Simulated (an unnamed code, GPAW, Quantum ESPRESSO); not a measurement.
# Monolayer T-CoS2: surface electronic structure, part 3 of 7

Aim: the bands that angle-resolved photoemission would see on monolayer T-CoS2, and the vacuum level.

unnamed code, Quantum ESPRESSO 7.5 and GPAW 26.7.0; DFT, LDA, plane-wave PAW, default files, scalar-relativistic (the session's first sound run).

So far, work function, upper face (eV): step 2 (layer-resolved bands, DOS and potential) 5.98.

## Step 3: Quantum ESPRESSO: self-consistent run

This step: DFT, LDA, plane waves, ultrasoft GBRV pseudopotentials, scalar-relativistic (Quantum ESPRESSO 7.5).

The main run's cell is run in Quantum ESPRESSO, with other potentials, to see which digits hang on the program.

scf.in

```
&control
  calculation = 'scf'
  prefix = 'pes'
  outdir = './tmp'
  pseudo_dir = './pp'
  tprnfor = .true.
/
&system
  ibrav = 0
  nat = 3
  ntyp = 2
  ecutwfc = 40.0
  ecutrho = 200.0
  occupations = 'smearing'
  nbnd = 23
  smearing = 'fd'
  degauss = 0.00367
  nspin = 2
  starting_magnetization(2) = 0.118
/
&electrons
  conv_thr = 3e-09
  mixing_beta = 0.3
  electron_maxstep = 120
  mixing_mode = 'local-TF'
/
ATOMIC_SPECIES
S 32.0600 s_lda_v1.4.uspp.F.UPF
Co 58.9332 co_lda_v1.2.uspp.F.UPF
CELL_PARAMETERS angstrom
 3.093069226 0.000000000 -0.000000000
 -1.546534613 2.678676525 0.000000000
 -0.000000000 0.000000000 17.538735109
ATOMIC_POSITIONS crystal
S 0.000000000 0.000000000 0.572113144
Co 0.666666667 0.333333333 0.500000000
S 0.333333333 0.666666667 0.427886856
K_POINTS automatic
18 18 1 0 0 0
```

Started as:

```
> OMP_NUM_THREADS=1 mpirun -n 8 pw.x -nk 8 -in scf.in > scf.out
```

The program printed:

```text
Program PWSCF v.7.5 starts

     This program is part of the open-source Quantum ESPRESSO suite
     for quantum simulation of materials; please cite
         "P. Giannozzi et al., J. Phys.:Condens. Matter 21 395502 (2009);
         "P. Giannozzi et al., J. Phys.:Condens. Matter 29 465901 (2017);
         "P. Giannozzi et al., J. Chem. Phys. 152 154105 (2020);
          URL
     in publications or presentations arising from this work. More details at

     Parallel version (MPI & OpenMP), running on       8 processor cores
     Number of MPI processes:                 8
     Threads/MPI process:                     1

     MPI processes distributed on     1 nodes
     149255 MiB available memory on the printing compute node when the environment starts

     Current dimensions of program PWSCF are:
     Max number of different atomic species (ntypx) = 10
     Max number of k-points (npk) =  40000
     Max angular momentum in pseudopotentials (lmaxx) =  4
     Message from routine setup:
     using ibrav=0 with symmetry is DISCOURAGED, use correct ibrav instead

     K-points division:     npool     =       8
     Subspace diagonalization in iterative solution of the eigenvalue problem:
     a serial algorithm will be used

     G-vector sticks info
     --------------------
     sticks:   dense  smooth     PW     G-vecs:    dense   smooth      PW
     Sum         475     379    121                46775    33571    5835

     Using Slab Decomposition

     bravais-lattice index     =            0
     lattice parameter (alat)  =       5.8451  a.u.
     unit-cell volume          =     980.6291 (a.u.)^3
     number of atoms/cell      =            3
     number of atomic types    =            2
     number of electrons       =        29.00
     number of Kohn-Sham states=           23
     kinetic-energy cutoff     =      40.0000  Ry
     charge density cutoff     =     200.0000  Ry
     scf convergence threshold =      3.0E-09
     mixing beta               =       0.3000
     number of iterations used =            8  local-TF  mixing
     Exchange-correlation= SLA  PZ   NOGX NOGC
                           (   1   1   0   0   0   0   0)

     celldm(1)=   5.845054  celldm(2)=   0.000000  celldm(3)=   0.000000
     celldm(4)=   0.000000  celldm(5)=   0.000000  celldm(6)=   0.000000

     crystal axes: (cart. coord. in units of alat)
               a(1) = (   1.000000   0.000000  -0.000000 )
               a(2) = (  -0.500000   0.866025   0.000000 )
               a(3) = (  -0.000000   0.000000   5.670334 )

     reciprocal axes: (cart. coord. in units 2 pi/alat)
               b(1) = (  1.000000  0.577350  0.000000 )
               b(2) = ( -0.000000  1.154701 -0.000000 )
               b(3) = (  0.000000  0.000000  0.176356 )

     PseudoPot. # 1 for S  read from file:
     ./pp/s_lda_v1.4.uspp.F.UPF
     Pseudo is Ultrasoft + core correction, Zval =  6.0
     Generated by new atomic code, or converted to UPF format
     Using radial grid of  907 points,  6 beta functions with:
                l(1) =   0
                l(2) =   0
                l(3) =   1
                l(4) =   1
                l(5) =   2
                l(6) =   2
     Q(r) pseudized with  8 coefficients,  rinner =    1.300   1.300   1.300
                                                       1.300   1.300

     PseudoPot. # 2 for Co read from file:
     ./pp/co_lda_v1.2.uspp.F.UPF
     Pseudo is Ultrasoft + core correction, Zval = 17.0
     Generated by new atomic code, or converted to UPF format
     Using radial grid of  863 points,  6 beta functions with:
                l(1) =   0
                l(2) =   0
                l(3) =   1
                l(4) =   1
                l(5) =   2
                l(6) =   2
     Q(r) pseudized with  8 coefficients,  rinner =    1.200   1.200   1.200
                                                       1.200   1.200

     atomic species   valence    mass     pseudopotential
     S                 6.00    32.06000     S ( 1.00)
     Co               17.00    58.93320     Co( 1.00)

     Starting magnetic structure
     atomic species   magnetization
     S               0.000
     Co              0.118

     12 Sym. Ops., with inversion, found ( 6 have fractional translation)

   Cartesian axes

     site n.     atom                  positions (alat units)
         1        S      tau(   1) = (   0.0000000   0.0000000   3.2440725  )
         2        Co     tau(   2) = (   0.5000000   0.2886751   2.8351669  )
         3        S      tau(   3) = (  -0.0000000   0.5773503   2.4262613  )

     number of k points=    37  Fermi-Dirac smearing, width (Ry)=  0.0037
                       cart. coord. in units 2pi/alat
        k(    1) = (   0.0000000   0.0000000   0.0000000), wk =   0.0030864
        k(    2) = (   0.0000000   0.0641500   0.0000000), wk =   0.0185185
        k(    3) = (   0.0000000   0.1283001   0.0000000), wk =   0.0185185
        k(    4) = (   0.0000000   0.1924501   0.0000000), wk =   0.0185185
        k(    5) = (   0.0000000   0.2566001   0.0000000), wk =   0.0185185
        k(    6) = (   0.0000000   0.3207501   0.0000000), wk =   0.0185185
        k(    7) = (   0.0000000   0.3849002   0.0000000), wk =   0.0185185
        k(    8) = (   0.0000000   0.4490502   0.0000000), wk =   0.0185185
        k(    9) = (   0.0000000   0.5132002   0.0000000), wk =   0.0185185
        k(   10) = (   0.0000000  -0.5773503   0.0000000), wk =   0.0092593
        k(   11) = (   0.0555556   0.0962250   0.0000000), wk =   0.0185185
        k(   12) = (   0.0555556   0.1603751   0.0000000), wk =   0.0370370
        k(   13) = (   0.0555556   0.2245251   0.0000000), wk =   0.0370370
        k(   14) = (   0.0555556   0.2886751   0.0000000), wk =   0.0370370
        k(   15) = (   0.0555556   0.3528252   0.0000000), wk =   0.0370370
        k(   16) = (   0.0555556   0.4169752   0.0000000), wk =   0.0370370
[...]
k(   30) = (   0.1666667   0.5452753   0.0000000), wk =   0.0370370
        k(   31) = (   0.2222222   0.3849002   0.0000000), wk =   0.0185185
        k(   32) = (   0.2222222   0.4490502   0.0000000), wk =   0.0370370
        k(   33) = (   0.2222222   0.5132002   0.0000000), wk =   0.0370370
        k(   34) = (   0.2222222   0.5773503   0.0000000), wk =   0.0185185
        k(   35) = (   0.2777778   0.4811252   0.0000000), wk =   0.0185185
        k(   36) = (   0.2777778   0.5452753   0.0000000), wk =   0.0370370
        k(   37) = (   0.3333333   0.5773503   0.0000000), wk =   0.0061728

[...]
ethr =  5.72E-10,  avg # of iterations =  2.3

     negative rho (up, down):  6.542E-05 6.550E-05

     total energy              =    -346.59442183 Ry
     estimated scf accuracy    <       0.00000003 Ry

     total magnetization       =    -0.00 Bohr mag/cell
     absolute magnetization    =     0.00 Bohr mag/cell

     iteration # 21     ecut=    40.00 Ry     beta= 0.30
     Davidson diagonalization with overlap
     ethr =  1.06E-10,  avg # of iterations =  3.4

     negative rho (up, down):  6.510E-05 6.510E-05

     Magnetic moment per site  (integrated on atomic sphere of radius R)
     atom   1 (R=0.292)  charge=  3.4578  magn=  0.0000
     atom   2 (R=0.292)  charge= 15.0470  magn= -0.0001
     atom   3 (R=0.292)  charge=  3.4578  magn=  0.0000

     End of self-consistent calculation

 ------ SPIN UP ------------

          k = 0.0000 0.0000 0.0000 (  4153 PWs)   bands (ev):

   -95.3188 -59.0923 -59.0200 -59.0200 -16.4629 -14.3917  -6.8966  -4.9851
    -4.9851  -2.8001  -2.8001  -2.5646  -1.9172  -0.3682  -0.3682   2.0002
     2.0002   4.0485   4.4097   5.0238   5.9010   6.7928   7.7168

          k = 0.0000 0.0642 0.0000 (  4157 PWs)   bands (ev):

   -95.3187 -59.0921 -59.0208 -59.0202 -16.4115 -14.3618  -6.8468  -5.0855
    -4.9705  -2.8758  -2.8424  -2.4651  -1.9635  -0.4974  -0.3732   1.7600
     1.9398   4.1146   4.4724   5.0903   6.0824   6.9218   7.7929

          k = 0.0000 0.1283 0.0000 (  4164 PWs)   bands (ev):

   -95.3185 -59.0918 -59.0232 -59.0208 -16.2591 -14.2744  -6.6994  -5.3404
    -4.9305  -3.1452  -2.9518  -2.2376  -2.0941  -0.7628  -0.4086   1.2113
     1.7955   4.3075   4.6516   5.2829   6.4135   7.1665   7.9883

          k = 0.0000 0.1925 0.0000 (  4150 PWs)   bands (ev):

   -95.3183 -59.0913 -59.0268 -59.0217 -16.0106 -14.1365  -6.4618  -5.6715
    -4.8761  -3.6920  -3.0853  -2.2751  -2.0042  -0.9805  -0.5165   0.6466
     1.6441   4.6165   4.9318   5.5881   6.7064   6.9924   8.2910

          k = 0.0000 0.2566 0.0000 (  4166 PWs)   bands (ev):

   -95.3180 -59.0907 -59.0312 -59.0228 -15.6753 -13.9613  -6.1582  -6.0219
    -4.8260  -4.4588  -3.1923  -2.4170  -1.9901  -1.1389  -0.7202   0.3557
     1.5410   5.0163   5.2805   5.9768   6.5182   7.0618   8.1928

          k = 0.0000 0.3208 0.0000 (  4184 PWs)   bands (ev):

   -95.3176 -59.0900 -59.0358 -59.0240 -15.2685 -13.7696  -6.4250  -5.7970
    -5.2421  -4.8011  -3.2291  -2.5658  -2.2688  -1.2524  -1.0024   0.4563
     1.4927   5.2737   5.7040   6.1361   6.6114   7.2912   7.5215

          k = 0.0000 0.3849 0.0000 (  4202 PWs)   bands (ev):

   -95.3173 -59.0894 -59.0402 -59.0251 -14.8147 -13.5929  -6.8907  -5.9775
    -5.3268  -4.8101  -3.1750  -2.8856  -2.4915  -1.3475  -1.3237   0.7568
     1.4790   5.0466   6.2464   6.3213   6.7955   7.2203   7.6654

          k = 0.0000 0.4491 0.0000 (  4208 PWs)   bands (ev):

   -95.3170 -59.0889 -59.0438 -59.0260 -14.3520 -13.4748  -7.4337  -6.3396
    -5.0197  -4.8405  -3.2221  -3.0429  -2.5777  -1.6441  -1.4664   1.0572
     1.4799   4.7924   6.1711   6.4247   7.0193   7.7327   8.2261

          k = 0.0000 0.5132 0.0000 (  4202 PWs)   bands (ev):

[...]
1.4837   4.7173   5.8544   6.4368   7.0624   8.1682   8.8729

          k = 0.0000-0.5774 0.0000 (  4204 PWs)   bands (ev):

[...]
1.4855   4.7344   5.7223   6.4890   6.8393   8.9504   9.5167

          k = 0.0556 0.0962 0.0000 (  4145 PWs)   bands (ev):

[...]
1.7894   4.2443   4.5930   5.2200   6.3339   7.1745   7.9165

          k = 0.0556 0.1604 0.0000 (  4148 PWs)   bands (ev):

[...]
1.5616   4.4963   4.8228   5.4699   6.6419   7.3634   8.0969

          k = 0.0556 0.2245 0.0000 (  4158 PWs)   bands (ev):

[...]
1.4070   4.8586   5.1398   5.8266   6.9232   7.0140   8.4718

          k = 0.0556 0.2887 0.0000 (  4174 PWs)   bands (ev):

[...]
1.3486   5.2678   5.5050   6.2293   6.6203   7.2274   8.0248

          k = 0.0556 0.3528 0.0000 (  4189 PWs)   bands (ev):

[...]
1.3511   5.3191   6.0230   6.3421   6.9339   7.3342   7.5329

          k = 0.0556 0.4170 0.0000 (  4202 PWs)   bands (ev):

[...]
1.3780   5.0464   6.3989   6.6655   6.8351   7.5517   7.9731

          k = 0.0556 0.4811 0.0000 (  4204 PWs)   bands (ev):

[...]
------ SPIN DOWN ----------

[...]
k = 0.0000-0.5774 0.0000 (  4204 PWs)   bands (ev):

[...]
k = 0.1667 0.5453 0.0000 (  4215 PWs)   bands (ev):

[...]
1.1195   5.5717   6.6536   7.7149   8.0032   8.2611   9.1116

          k = 0.2222 0.3849 0.0000 (  4200 PWs)   bands (ev):

[...]
1.2290   5.9311   6.3585   7.3840   8.1800   8.1984   8.7736

          k = 0.2222 0.4491 0.0000 (  4214 PWs)   bands (ev):

[...]
1.1832   5.9455   6.3700   7.9986   8.4594   8.8045   8.9778

          k = 0.2222 0.5132 0.0000 (  4206 PWs)   bands (ev):

[...]
1.0263   5.8388   6.6530   7.8247   8.8337   8.8670   9.3572

          k = 0.2222 0.5774 0.0000 (  4206 PWs)   bands (ev):

   -95.3167 -59.0883 -59.0432 -59.0337 -13.4735 -13.3471  -7.4171  -6.5631
    -5.7328  -4.8772  -4.1525  -3.7916  -2.1782  -1.6270  -1.4706   0.2272
     0.9175   5.7917   7.0020   7.3709   8.8559   9.1568   9.7257

          k = 0.2778 0.4811 0.0000 (  4198 PWs)   bands (ev):

   -95.3168 -59.0883 -59.0420 -59.0343 -13.6599 -13.2683  -6.9682  -6.7456
    -5.8678  -4.8256  -4.3064  -3.7268  -2.0920  -1.7038  -1.3495   0.0288
     0.9869   6.0097   6.4595   8.1163   8.8369   9.2595   9.5867

          k = 0.2778 0.5453 0.0000 (  4198 PWs)   bands (ev):

   -95.3167 -59.0882 -59.0414 -59.0362 -13.4344 -13.2815  -7.0737  -6.6372
    -6.2141  -4.8147  -4.1473  -3.9622  -2.1951  -1.5632  -1.4289   0.1875
     0.7384   5.8685   7.0014   7.6145   9.0852   9.5810   9.8071

          k = 0.3333 0.5774 0.0000 (  4218 PWs)   bands (ev):

   -95.3166 -59.0881 -59.0391 -59.0391 -13.3158 -13.3158  -6.7757  -6.6486
    -6.6486  -4.7691  -4.0979  -4.0979  -2.2285  -1.4752  -1.4752   0.4241
     0.4241   5.8382   7.4202   7.4202   8.6673  10.1003  10.1003

     the Fermi energy is    -1.0881 ev

!    total energy              =    -346.59442186 Ry
     estimated scf accuracy    <          1.5E-09 Ry
     smearing contrib. (-TS)   =      -0.00168330 Ry
     internal energy E=F+TS    =    -346.59273857 Ry

     The total energy is F=E-TS. E is the sum of the following terms:
     one-electron contribution =   -1521.82180355 Ry
     hartree contribution      =     762.54736859 Ry
     xc contribution           =     -49.15705636 Ry
     ewald contribution        =     461.83875276 Ry

     total magnetization       =    -0.00 Bohr mag/cell
     absolute magnetization    =     0.00 Bohr mag/cell

     convergence has been achieved in  21 iterations

     negative rho (up, down):  6.510E-05 6.510E-05

     Forces acting on atoms (cartesian axes, Ry/au):

     atom    1 type  1   force =     0.00000000    0.00000000    0.00442664
     atom    2 type  2   force =     0.00000000    0.00000000    0.00000000
     atom    3 type  1   force =     0.00000000   -0.00000000   -0.00442664

     Total force =     0.006260     Total SCF correction =     0.000064

     XML data file, charge density, pseudopotentials, collected wavefunctions

     Called by init_run:

     Called by electrons:

     Called by c_bands:

     Called by *egterg:

     Called by h_psi:

     General routines

     Parallel routines

=------------------------------------------------------------------------------=
   JOB DONE.
=------------------------------------------------------------------------------=
```

This step gave:

| Quantity | Value |
| --- | --- |
| free energy | -4715.6573 eV |
| Fermi energy | -1.088 eV |

## Step 4: Quantum ESPRESSO: planar potential

pp.x writes the bare plus Hartree potential and average.x takes its planar mean, whose flat part in the vacuum is the vacuum level.

pp.in

```
&inputpp
  prefix = 'pes'
  outdir = './tmp'
  filplot = 'v.dat'
  plot_num = 11
/
```

average.in

```
1
v.dat
1.0
400
3
3.779
```

Started as:

```
> OMP_NUM_THREADS=1 pp.x -in pp.in > pp.out
> OMP_NUM_THREADS=1 average.x < average.in > average.out
```

The program printed:

```text
[banner, memory and clock lines left out]
Program POST-PROC v.7.5 starts

          URL

     ./tmp/pes.save/

     IMPORTANT: XC functional enforced from input :
     Exchange-correlation= PZ
                           (   1   1   0   0   0   0   0)
     Any further DFT definition will be discarded
     Please, verify this is what you really want

     G-vector sticks info

     Check: negative core charge=   -0.000009

     negative rho (up, down):  6.510E-05 6.510E-05

     Calling punch_plot, plot_num =  11
     Writing data to file  v.dat
     Message from routine chdens:
     namelist plot not found or invalid, exiting

Note: The following floating-point exceptions are signalling: IEEE_DENORMAL
```

Numbers from this step:

* work function, upper face: 6.015 eV
* work function, lower face: 6.015 eV

From the Fermi level. Planar mean, electrostatic potential against z:

z (Å), planar mean, electrostatic potential (eV) and a bar from the least value:
```
        0        6.0 ##############################
        1        6.0 ##############################
        2        6.0 ##############################
        3        6.0 ##############################
        4        6.0 ##############################
        5        6.0 ##############################
        6        5.5 #############################
        7       -4.8 ###############
        8       -8.8 #########
        9      -14.2 #
       10      -15.1 
       11        3.3 ##########################
       12        5.9 ##############################
       13        6.0 ##############################
       14        6.0 ##############################
       15        6.0 ##############################
       16        6.0 ##############################
       17        6.0 ##############################
```

(Continued in part 4 of 7.)

[Logs are printed without paths, hosts, clocks, repeated set-up lines and the standing remarks that a program may print on its own settings, such as how far it seeks lower states.]

[Hosts, paths, dates, database ids (printed as entryN), source tags and the programs' standing remarks are cut or masked in the printed files.]

[Maps of the electrostatic potential energy from the unnamed code leave out the sawtooth potential of an applied field or a dipole correction, so their vacuum need not be flat; work functions include it.]
